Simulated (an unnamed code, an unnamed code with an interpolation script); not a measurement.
**From a coarse GW mesh to bands everywhere: GeS (Pnma)**

G0W0 gives levels on a mesh alone; what do the bands of GeS (Pnma) look like between the points?

Method: PBEsol, Wannier functions and G0W0, plane waves, PAW, in the unnamed code.

**Experimental background.**

- Gap 1.78 eV: optical gap: neutral exciton X, direct transition at Gamma, polarized along armchair; exciton binding not added; photoluminescence and reflectance contrast; 5 K; bulk crystal (“Anisotropic Optical and Vibrational Properties of GeS”, 2021, pmc:8624986).

- Gap 1.778 eV: optical gap: free neutral exciton (X) energy extrapolated to 0 K, armchair polarized, from PL; temperature-dependent photoluminescence, O'Donnell fit; 0 K; bulk crystal (about 50 nm thick flake encapsulated in h-BN) (“Optical properties of orthorhombic germanium sulfide: Unveiling the Anisotropic Nature of Wannier Exciton”, 2023, arxiv:2305.00174).

**1. Starting point**

Symmetry: Pnma, No. 62, orthorhombic system. Conventional cell: a = 10.481 Å, b = 3.646 Å, c = 4.299 Å, α = 90.00°, β = 90.00°, γ = 90.00°. Ge has 3 S at 2.44 to 2.45 Å nearest. Nearest to S lie 3 Ge at 2.44 to 2.45 Å. Farther neighbours and most contacts between anions are not listed.

Coordinates:

```cif
data_structure
_symmetry_space_group_name_H-M 'Pnma'
_symmetry_Int_Tables_number 62
_cell_length_a 10.4810
_cell_length_b 3.6460
_cell_length_c 4.2990
_cell_angle_alpha 90.000
_cell_angle_beta 90.000
_cell_angle_gamma 90.000
_cell_volume 164.28
loop_
_atom_site_label
_atom_site_type_symbol
_atom_site_symmetry_multiplicity
_atom_site_Wyckoff_symbol
_atom_site_fract_x
_atom_site_fract_y
_atom_site_fract_z
_atom_site_occupancy
Ge1 Ge 4 c 0.12210 0.25000 0.12770 1
S1 S 4 c 0.84950 0.25000 0.50230 1
```

The cell and positions come from the Crystallography Open Database and are kept as given unless a step says otherwise.

**2. PBEsol bands**

The cheap functional maps the bands first; the places of the edges decide which points the dearer methods must see.

This step: DFT, PBEsol, plane waves, PAW; PAW set soft_1.

Contents of input.yaml:

```yaml
crystal:
  lattice:
    - [10.481, 0.0, 0.0]
    - [0.0, 3.646, 0.0]
    - [0.0, 0.0, 4.299]
  atoms:
    - { symbol: Ge, position: [0.1221, 0.25, 0.1277] }
    - { symbol: Ge, position: [0.3779, 0.75, 0.6277] }
    - { symbol: Ge, position: [0.6221, 0.25, 0.3723] }
    - { symbol: Ge, position: [0.8779, 0.75, 0.8723] }
    - { symbol: S, position: [0.8495, 0.25, 0.5023] }
    - { symbol: S, position: [0.6505, 0.75, 0.0023] }
    - { symbol: S, position: [0.3495, 0.25, 0.9977] }
    - { symbol: S, position: [0.1505, 0.75, 0.4977] }
kpoints:
  mp_grid: { grid: [2, 4, 4] }
  band_path:
    path:
      - [[0.0, 0.0, 0.0], [0.5, 0.0, 0.0], [0.5, 0.5, 0.0], [0.0, 0.5, 0.0], [0.0, 0.0, 0.0], [0.0, 0.0, 0.5], [0.5, 0.0, 0.5], [0.5, 0.5, 0.5], [0.0, 0.5, 0.5], [0.0, 0.0, 0.5]]
      - [[0.5, 0.0, 0.0], [0.5, 0.0, 0.5]]
      - [[0.0, 0.5, 0.0], [0.0, 0.5, 0.5]]
      - [[0.5, 0.5, 0.0], [0.5, 0.5, 0.5]]
    npoints: 10
hamiltonian:
  xc: pbesol
  pseudopotentials: { kind: paw, paw: { folder: soft_1 }, xc_functional: pbe }
scf:
  occupations: { method: fermi_dirac, width: 0.02 }
  n_extra_bands: 87
output:
  eigenvalues: true
  fatbands: true
  write_density: true
  write_potential: true
  elf: true
  volumetric_format: npy
```

Run with:

```bash
$ dft run input.yaml --threads 3 --pin off --max-ram 92160MiB --backend cuda --events-out ev --progress --plain --runs-dir out --devices 1 --max-vram 13GiB
```

Numbers of over 12 decimals in the logs are rounded to 6 here.

What it wrote:

```text
scf.n_extra_bands = 87 over 40 filled bands (N_el = 80.0): the run solves 127 bands
GPUs: using 1 of 1 available (devices: 1).
Engine: dft, x86_64-unknown-linux-gnu
Pseudopotentials: kind: paw
Pseudopotential: Ge, paw, valence charge 14, recommended cutoff 420 eV (normal), soft_1/Ge.paw
Pseudopotential: S, paw, valence charge 6, recommended cutoff 420 eV (normal), soft_1/S.paw
Functional definition: PBEsol
  exchange = pbesol_x
  correlation = pbesol_c
device memory: the entry about to start is reckoned to put 5.9 GiB on a device that reports 40.3 GiB free (of which the cap on the GPU budget leaves the run 13.0 GiB)
GPU FFT provider: cuFFT
GPU libraries: cuBLAS 13.8.2, cuFFT 12.4.0, cuSOLVER 12.3.4
Crystal: 8 atoms, lattice volume = 164.281 Å³
Basis set: ecut = 420 eV, 3225 PW (Γ)
Bands: 127, of which v1, the nominal top of the filled ones, is band 40 counted from 1 (39 counted from 0)
Symmetry: 8 space group operations
Space group: Pnma (ITA 62), of the structure as read, at distance tolerance 5.5e-5 Å
k-points: 18 of 32
Non-local potential: Ge, projectors of the file, l = 0: 2, l = 1: 2, l = 2: 3, l = 3: 1
Non-local potential: S, projectors of the file, l = 0: 2, l = 1: 2, l = 2: 1
PAW form: soft (Blöchl's): semilocal exchange-correlation on the pseudo side does not see the compensation charge
PAW frozen core: Ge, regenerated for the run's functional, and the local potential with it (the file was generated under x = pbe(κ = 0.804, μ = 0.219515), c = pbe(β = 0.066725))
PAW frozen core: S, regenerated for the run's functional, and the local potential with it (the file was generated under x = pbe(κ = 0.804, μ = 0.219515), c = pbe(β = 0.066725))
PAW one-centre angular grid: Ge, 590 points (default); XC on 64 Gauss nodes
PAW one-centre angular grid: S, 110 points (default); XC on 64 Gauss nodes
Initial density: superposition of atomic densities (chi_scale 0.1, normalization cell, long waves kept (reshape's long-wave potential 0.02 eV rms))
Initial wavefunctions: pseudopotential atomic-orbital guess
GPU buffer pool allocated for 54000 grid points (all kernels)
GPU transforms: local potential and band sums: pruned to the plane-wave sphere, on 72×25×30
Functional: x = pbesol(κ = 0.804, μ = 0.123457), c = pbesol(β = 0.046)
SCF iter   1: F=—  HF=-20556.299181 eV  |F-HF|=—  |Δ(HF+E_count)|=         —  Δρ=2.87e-2  dr2=1.12e0  ethr=3.10e-3  ⟨swp⟩=5.1  Hψ=9979  notcnv=0  defer=1227
preconditioner: auto → Resta (q_TF=auto, 2.420 Å⁻¹)  ε∞=1.6  [insulator: Δε(μ)=1.089 eV  Ē_g=32.937 eV  σ=0.020 eV  W_gap=1.00  n_scr=44 (ndim 8)  ℏωp=25.9 eV  f_vac=0.000  D(μ)=0.00/eV (n_scr^D=0)  ε∞_Penn≈1.6]
SCF iter   2: F=—  HF=-20556.036038 eV  |F-HF|=—  |Δ(HF+E_count)|=   2.63e-1  Δρ=1.34e-2  dr2=2.00e-1  ethr=1.40e-3  ⟨swp⟩=2.0  Hψ=2761  notcnv=0  defer=1446
SCF iter   3: F=—  HF=-20556.001709 eV  |F-HF|=—  |Δ(HF+E_count)|=   3.43e-2  Δρ=3.03e-3  dr2=1.44e-2  ethr=2.50e-4  ⟨swp⟩=2.2  Hψ=1212  notcnv=0  defer=1447
SCF iter   4: F=—  HF=-20555.999723 eV  |F-HF|=—  |Δ(HF+E_count)|=   1.99e-3  Δρ=7.57e-4  dr2=1.09e-3  ethr=1.80e-5  ⟨swp⟩=3.1  Hψ=1736  notcnv=0  defer=1447
SCF iter   5: F=—  HF=-20555.999733 eV  |F-HF|=—  |Δ(HF+E_count)|=   9.38e-6  Δρ=1.66e-4  dr2=5.46e-5  ethr=1.36e-6  ⟨swp⟩=2.9  Hψ=1531  notcnv=0  defer=1447
SCF iter   6: F=—  HF=-20555.999818 eV  |F-HF|=—  |Δ(HF+E_count)|=   8.57e-5  Δρ=3.88e-5  dr2=3.52e-6  ethr=6.83e-8  ⟨swp⟩=2.8  Hψ=1670  notcnv=0  defer=1447
SCF iter   7: F=—  HF=-20555.999816 eV  |F-HF|=—  |Δ(HF+E_count)|=   2.45e-6  Δρ=1.16e-5  dr2=1.27e-7  ethr=4.40e-9  ⟨swp⟩=2.0  Hψ=1559  notcnv=0  defer=1447
SCF iter   8: F=-20555.999816 eV  HF=-20555.999816 eV  |F-HF|=8.66e-9  |Δ(HF+E_count)|=   1.18e-7  Δρ=2.91e-6  dr2=1.11e-8  ethr=1.25e-10  ⟨swp⟩=11.3  Hψ=15355  notcnv=0
SCF 1 converged in 8 iterations: F = -20555.999816 eV  dr2 = 1.11e-8
[...]
device memory: the entry about to start is reckoned to put 5.0 GiB on a device that reports 40.3 GiB free (of which the cap on the GPU budget leaves the run 13.0 GiB)
NSCF: frozen V_eff on 124 k-points
SCF converged after 8 iterations
Free energy (F): -20555.999816 eV
Harris-Foulkes:  -20555.999816 eV  (|F-HF|=8.66e-9)
Internal energy: -20555.999816 eV  (E = F + TS)
E sigma→0 (E₀):  -20555.999816 eV
Fermi energy:    7.974665 eV
--- Per-component energies (eV) ---
  E_band       = -609.248224
  E_kinetic    = 785.185153
  E_local      = -9403.146315  (includes V_loc(G=0)·N_el)
  E_nonlocal   = 998.039959
  E_hartree    = 4382.150850
  E_xc         = -637.030580
  E_vxc        = -590.619787  (∫ρ·V_xc dr)
  E_paw        = -10235.041963  (= ΣΔE_a)
  E_vpaw       = -1163.012148  (= ΣTr[D̂ρ^β])
  E_aug_tail   = 0.000068  (compensation charges beyond the density's cutoff)
  E_ewald      = -6450.076537
  E_core_change = 3.919549  (= ΣΔE_core)
  E_smearing   = -0.000000  (= −TS)
  E_closure    = 0.000000  (closes the sum)
  Σ components = -20555.999816   (vs F -20555.999816, Δ=0.00e0)
--- Band table (eV; the first three rows and the last of 18) ---
  k-point 0: bands = [... 36 lower, 5.7958, 6.5895, 6.6010, 7.4491, 8.4996, 9.9330, 10.1305, 10.4337, ... 83 higher]
  k-point 1: bands = [... 36 lower, 5.8125, 6.4041, 7.1894, 7.3660, 8.8966, 9.2652, 9.8398, 10.1705, ... 83 higher]
  k-point 2: bands = [... 36 lower, 6.4710, 6.4710, 7.2492, 7.2492, 9.1120, 9.1120, 9.9997, 9.9997, ... 83 higher]
  k-point 17: bands = [... 36 lower, 6.0067, 6.0067, 6.0067, 6.0067, 10.2120, 10.2120, 10.2120, 10.2120, ... 83 higher]
```

It took 18 s on 1 × NVIDIA H100 80GB HBM3 (shared by 6 runs) with 3 threads of AMD EPYC 7R13 (Zen 3), shared host; peak memory 1.1 GiB; 44 s of CPU time.

In the SCF lines HF is the Harris–Foulkes energy and dr2 the Hartree energy of the density residual, in eV; the loop may stop once dr2 is under the threshold and the program's other checks hold. Hψ counts applications of the Hamiltonian.

Numbers from this step:

```yaml
filled_bands: 40
gap: 1.047 eV
valence_top_at: k = (0.000, 0.000, 0.300)
conduction_bottom_at: Γ
least_direct_gap: 1.050 eV
```

The gap is indirect, with the least direct gap 0.003 eV higher.

ELF in the ac plane at fractional y = 0.250, with atoms of Ge and S within 0.2 Å of it. It is the smooth field of the valence electrons, not physical close to the nuclei.

Ten even steps from '_' (0.03) to '@' (0.90), each cell a mean:
```
++%%##**++==++%%%%==..++%%##::__________________________..
..++****==::::**%%%%%%%%##==..______________..::----..____
____....______::++####**==..____......____..==**####++--__
________________..----::..____--****++--::==##%%%%%%%%**::
____________________________::##%%##**++==**%%##..::##%%++
..____......______________..==####==----==##@@**__..%%@@**
__..::::::::..______..____..==##++--++::--++%%@@**%%@@@@==
::====------::..--++****--..::++++::::::----**%%@@@@@@**::
==++==::::----++##@@@@@@%%==..--====----::..::==****==::..
****==++----==##@@##**@@@@##::..::::::::..______....____::
####++----==++%%%%::__==@@%%--____......________________::
```
Columns run along a (10.5 Å), rows up along c (4.3 Å). Atoms in or near the plane, at fractional coordinates: Ge at (0.12, 0.13), Ge at (0.62, 0.37), S at (0.85, 0.50), S at (0.35, 0.00).

Electrostatic potential energy in the ac plane at fractional y = 0.250, with atoms of Ge and S within 0.2 Å of it. With pseudopotentials it is smooth inside the atoms' cores, unlike the true potential.

Ten even steps from '0' (-33 eV) to '9' (12 eV), each cell a mean:
```
98655788300058999999999999999
99988999732479999999999999999
99999999988899999999999988999
99999999999999999989998522689
99999999999999998656886000179
99999999999999985444586010179
99888899999999974444477300489
97544689999999974443588867899
85444378876799986445799999999
85444368510169998878999999999
96444477201048999999999999999
```
Columns run along a (10.5 Å; values clipped at the 3rd and 97th percentile), rows up along c (4.3 Å). Atoms in or near the plane, at fractional coordinates: Ge at (0.12, 0.13), Ge at (0.62, 0.37), S at (0.85, 0.50), S at (0.35, 0.00).

**3. Wannier functions (Ge:4s Ge:4p S:3p) on 4×8×8**

Localised functions give a small Hamiltonian that interpolates between mesh points at no cost.

This step: maximally localised Wannier functions, PBEsol, plane waves, PAW; PAW set soft_1.

input.yaml, the sections that differ from step 2:

```yaml
kpoints:
  mp_grid: { grid: [2, 4, 4] }
scf:
  occupations: { method: fixed }
  n_extra_bands: 87
output:
  wannier:
    kmesh: [4, 8, 8]
    projections:
      - { species: Ge, l: s, shell: 4 }
      - { species: Ge, l: p, shell: 4 }
      - { species: S, l: p, shell: 3 }
    minimise: true
    write_hr: true
    seedname: w
    conv_tol: 1.0e-06
    max_iter: 20000
    stability_check: false
    disentanglement:
      window: [-1.64, 15.73]
      frozen_window: [-1.64, 11.2]
      conv_tol: 1.0e-08
# crystal, hamiltonian: as in step 2
```

What it wrote:

```text
[...]
GPUs: using 1 of 1 available (devices: 1).
[...]
GPU FFT provider: cuFFT
GPU libraries: cuBLAS 13.8.2, cuFFT 12.4.0, cuSOLVER 12.3.4
Crystal: 8 atoms, lattice volume = 164.281 Å³
Basis set: ecut = 420 eV, 3225 PW (Γ)
Bands: 127, of which v1, the nominal top of the filled ones, is band 40 counted from 1 (39 counted from 0)
Symmetry: 8 space group operations
[...]
k-points: 18 of 32
[...]
GPU buffer pool allocated for 54000 grid points (all kernels)
[...]
SCF iter   1: F=—  HF=-20556.299472 eV  |F-HF|=—  |Δ(HF+E_count)|=         —  Δρ=2.87e-2  dr2=1.12e0  ethr=3.10e-3  ⟨swp⟩=4.0  Hψ=8013  notcnv=0  defer=1506
[...]
SCF iter   8: F=-20555.999816 eV  HF=-20555.999816 eV  |F-HF|=1.31e-8  |Δ(HF+E_count)|=   5.41e-8  Δρ=4.80e-6  dr2=2.42e-8  ethr=1.25e-10  ⟨swp⟩=12.0  Hψ=17345  notcnv=0
SCF 1 converged in 8 iterations: F = -20555.999816 eV  dr2 = 2.42e-8
[...]
NSCF: frozen V_eff on 18 k-points
the band table was solved once the SCF had ended and its energy, with any forces and stress, was formed, with the checks that follow a solve (8092 applications of the Hamiltonian). They found nothing against the state; the energy, forces and stress were not computed again (output.eigenvalues in the input reference)
[...]
the Wannier pass solved 79 of the 256 points of its mesh, and has the states at the others by symmetry: states obtained by the crystal's operations at points that were solved too leave a residual of 4.39e-13 eV (read by the count's bands and the next), within 1.11e-5 eV
SCF converged after 8 iterations
Free energy (F): -20555.999816 eV
[...]
Internal energy: -20555.999816 eV  (E = F + TS)
E sigma→0 (E₀):  -20555.999816 eV
Fermi energy:    7.449119 eV
[...]
--- Band table (eV; the first three rows and the last of 18) ---
  k-point 0: bands = [... 36 lower, 5.7958, 6.5895, 6.6009, 7.4491, 8.4995, 9.9330, 10.1305, 10.4337, ... 83 higher]
  k-point 1: bands = [... 36 lower, 5.8124, 6.4041, 7.1894, 7.3660, 8.8965, 9.2652, 9.8398, 10.1705, ... 83 higher]
  k-point 2: bands = [... 36 lower, 6.4710, 6.4710, 7.2492, 7.2492, 9.1120, 9.1120, 9.9996, 9.9996, ... 83 higher]
  k-point 17: bands = [... 36 lower, 6.0067, 6.0067, 6.0067, 6.0067, 10.2119, 10.2119, 10.2119, 10.2119, ... 83 higher]
Wannier search: line search 1 of at most 20000: gauge-dependent spread (as the search counts it) 15.0361967 Å², largest recent change 6.6e-1 Å² against conv_tol 1.0e-6 Å², 0 stops escaped
[...]
```

Wall time 29 s (1 × NVIDIA H100 80GB HBM3 (shared by 6 runs) with 3 threads); peak memory 1.4 GiB.

Numbers from this step:

- gauge-invariant spread: 58.66 Å²
- diagonal spread: 0.2406 Å²
- off-diagonal spread: 8.808 Å²
- total spread: 67.71 Å²
- least projectability: 0.2500
- localisation steps: 680
- disentanglement steps: 86
- r.m.s. interpolation error: 0.002602 eV
- r.m.s. error near the gap: 0.003759 eV

Near the gap the model misses directly solved bands by 3.8 meV r.m.s. and by 51 meV at most in the window tested. This tests the starting bands, not the corrections carried with them.

Wannier functions, by row:

| function | x (Å) | y (Å) | z (Å) | spread (Å²) | nearest atom | distance (Å) |
| --- | --- | --- | --- | --- | --- | --- |
| 1 | 1.862 | 0.912 | 0.939 | 2.925 | Ge1 | 0.701 |
| 2 | 3.379 | 2.735 | 3.088 | 2.925 | Ge2 | 0.701 |
| 3 | 7.102 | 0.912 | 1.211 | 2.925 | Ge3 | 0.701 |
| 4 | 8.619 | 2.734 | 3.36 | 2.925 | Ge4 | 0.701 |
| 5 | 1.336 | 0.912 | -0.058 | 2.395 | Ge1 | 0.609 |
| 6 | 0.681 | 0.912 | 0.904 | 2.563 | Ge1 | 0.697 |
| 7 | 1.359 | 0.911 | 0.419 | 3.415 | Ge1 | 0.152 |
| 8 | 3.904 | 2.735 | 2.092 | 2.395 | Ge2 | 0.609 |
| 9 | 4.56 | 2.735 | 3.054 | 2.563 | Ge2 | 0.697 |
| 10 | 3.881 | 2.734 | 2.569 | 3.415 | Ge2 | 0.152 |
| 11 | 6.577 | 0.912 | 2.207 | 2.395 | Ge3 | 0.609 |
| 12 | 5.921 | 0.912 | 1.245 | 2.563 | Ge3 | 0.697 |
| 13 | 6.6 | 0.911 | 1.73 | 3.415 | Ge3 | 0.152 |
| 14 | 9.145 | 2.734 | 4.357 | 2.395 | Ge4 | 0.609 |
| 15 | 9.8 | 2.734 | 3.395 | 2.563 | Ge4 | 0.697 |
| 16 | 9.122 | 2.735 | 3.88 | 3.415 | Ge4 | 0.152 |
| 17 | 8.883 | 0.912 | 2.081 | 1.854 | S5 | 0.081 |
| 18 | 9.007 | 0.912 | 2.224 | 1.923 | S5 | 0.122 |
| 19 | 8.867 | 0.911 | 2.107 | 1.852 | S5 | 0.064 |
| 20 | 6.838 | 2.734 | -0.069 | 1.854 | S6 | 0.081 |
| 21 | 6.714 | 2.734 | 0.075 | 1.923 | S6 | 0.122 |
| 22 | 6.854 | 2.735 | -0.043 | 1.852 | S6 | 0.064 |
| 23 | 3.643 | 0.912 | 4.368 | 1.854 | S7 | 0.081 |
| 24 | 3.767 | 0.912 | 4.224 | 1.923 | S7 | 0.122 |
| 25 | 3.627 | 0.911 | 4.342 | 1.852 | S7 | 0.064 |
| 26 | 1.598 | 2.735 | 2.218 | 1.854 | S8 | 0.081 |
| 27 | 1.474 | 2.735 | 2.075 | 1.923 | S8 | 0.122 |
| 28 | 1.614 | 2.734 | 2.192 | 1.852 | S8 | 0.064 |

Frozen up to 3.75 eV; above it the model need not follow the bands. The electronic bands at the labelled points (eV, zero at the valence-band top):

| point | band 37 | band 38 | band 39 | band 40 | band 41 | band 42 | band 43 | band 44 |
| --- | --- | --- | --- | --- | --- | --- | --- | --- |
| Γ | -1.66 | -0.86 | -0.85 | 0.00 | 1.05 | 2.48 | 2.68 | 2.98 |
| halfway | -1.72 | -1.46 | -0.69 | -0.10 | 1.71 | 2.37 | 2.51 | 2.88 |
| X | -1.90 | -1.90 | -0.37 | -0.37 | 2.31 | 2.31 | 2.56 | 2.56 |
| halfway | -1.74 | -1.74 | -0.45 | -0.45 | 1.79 | 1.79 | 2.87 | 2.87 |
| S | -1.51 | -1.51 | -1.51 | -1.51 | 1.76 | 1.76 | 1.76 | 1.76 |
| halfway | -1.50 | -1.50 | -1.32 | -1.32 | 1.59 | 1.59 | 1.64 | 1.64 |
| Y | -1.46 | -1.46 | -1.13 | -1.13 | 1.47 | 1.47 | 1.52 | 1.52 |
| halfway | -1.87 | -0.80 | -0.61 | -0.34 | 1.46 | 1.50 | 2.28 | 2.93 |
| Γ | -1.66 | -0.86 | -0.85 | 0.00 | 1.05 | 2.48 | 2.68 | 2.98 |
| halfway | -1.64 | -1.05 | -0.26 | -0.09 | 1.44 | 1.81 | 2.39 | 2.72 |
| Z | -0.98 | -0.98 | -0.20 | -0.20 | 1.66 | 1.66 | 2.55 | 2.55 |
| halfway | -0.83 | -0.83 | -0.21 | -0.21 | 1.64 | 1.64 | 2.45 | 2.45 |
| U | -0.74 | -0.74 | -0.23 | -0.23 | 1.64 | 1.64 | 2.39 | 2.39 |
| halfway | -1.51 | -1.51 | -1.18 | -1.18 | 2.95 | 2.95 | 3.61 | 3.61 |
| R | -1.45 | -1.45 | -1.45 | -1.45 | 2.76 | 2.76 | 2.76 | 2.76 |
| halfway | -1.89 | -1.89 | -1.33 | -1.33 | 2.86 | 2.86 | 3.07 | 3.07 |
| T | -2.20 | -2.20 | -1.40 | -1.40 | 3.09 | 3.09 | 3.28 | 3.28 |
| halfway | -1.53 | -1.53 | -0.68 | -0.68 | 2.01 | 2.01 | 3.53 | 3.53 |
| Z | -0.98 | -0.98 | -0.20 | -0.20 | 1.66 | 1.66 | 2.55 | 2.55 |
| jump to X | -1.90 | -1.90 | -0.37 | -0.37 | 2.31 | 2.31 | 2.56 | 2.56 |
| halfway | -1.19 | -1.19 | -0.64 | -0.64 | 2.18 | 2.18 | 2.61 | 2.61 |
| U | -0.74 | -0.74 | -0.23 | -0.23 | 1.64 | 1.64 | 2.39 | 2.39 |
| jump to Y | -1.46 | -1.46 | -1.13 | -1.13 | 1.47 | 1.47 | 1.52 | 1.52 |
| halfway | -2.13 | -2.13 | -0.89 | -0.89 | 1.63 | 1.63 | 3.04 | 3.04 |
| T | -2.20 | -2.20 | -1.40 | -1.40 | 3.09 | 3.09 | 3.28 | 3.28 |
| jump to S | -1.51 | -1.51 | -1.51 | -1.51 | 1.76 | 1.76 | 1.76 | 1.76 |

The same for Kohn-Sham, solved directly:

| point | band 37 | band 38 | band 39 | band 40 | band 41 | band 42 | band 43 | band 44 |
| --- | --- | --- | --- | --- | --- | --- | --- | --- |
| Γ | -1.66 | -0.86 | -0.85 | 0.00 | 1.05 | 2.48 | 2.68 | 2.98 |
| X | -1.90 | -1.90 | -0.37 | -0.37 | 2.31 | 2.31 | 2.56 | 2.56 |
| S | -1.51 | -1.51 | -1.51 | -1.51 | 1.76 | 1.76 | 1.76 | 1.76 |
| Y | -1.46 | -1.46 | -1.13 | -1.13 | 1.47 | 1.47 | 1.52 | 1.52 |
| Γ | -1.66 | -0.86 | -0.85 | 0.00 | 1.05 | 2.48 | 2.68 | 2.98 |
| Z | -0.98 | -0.98 | -0.20 | -0.20 | 1.66 | 1.66 | 2.55 | 2.55 |
| U | -0.74 | -0.74 | -0.23 | -0.23 | 1.64 | 1.64 | 2.39 | 2.39 |
| R | -1.45 | -1.45 | -1.45 | -1.45 | 2.76 | 2.76 | 2.76 | 2.76 |
| T | -2.20 | -2.20 | -1.40 | -1.40 | 3.09 | 3.09 | 3.28 | 3.28 |
| Z | -0.98 | -0.98 | -0.20 | -0.20 | 1.66 | 1.66 | 2.55 | 2.55 |
| X | -1.90 | -1.90 | -0.37 | -0.37 | 2.31 | 2.31 | 2.56 | 2.56 |
| U | -0.74 | -0.74 | -0.23 | -0.23 | 1.64 | 1.64 | 2.39 | 2.39 |
| Y | -1.46 | -1.46 | -1.13 | -1.13 | 1.47 | 1.47 | 1.52 | 1.52 |
| T | -2.20 | -2.20 | -1.40 | -1.40 | 3.09 | 3.09 | 3.28 | 3.28 |

(Continued in part 2 of 3.)

[Paths, hosts, dates, memory and timing lines, banners, echoed tables and standing remarks are left out of the program output.]

[Logs are printed without paths, hosts, clocks, repeated set-up lines and the standing remarks that a program may print on its own settings, such as how far it seeks lower states.]

[Runs of the session that timed out or met a known fault of the program may be left out.]

[Hosts, paths, dates, database ids (printed as entryN), source tags and the programs' standing remarks are cut or masked in the printed files.]
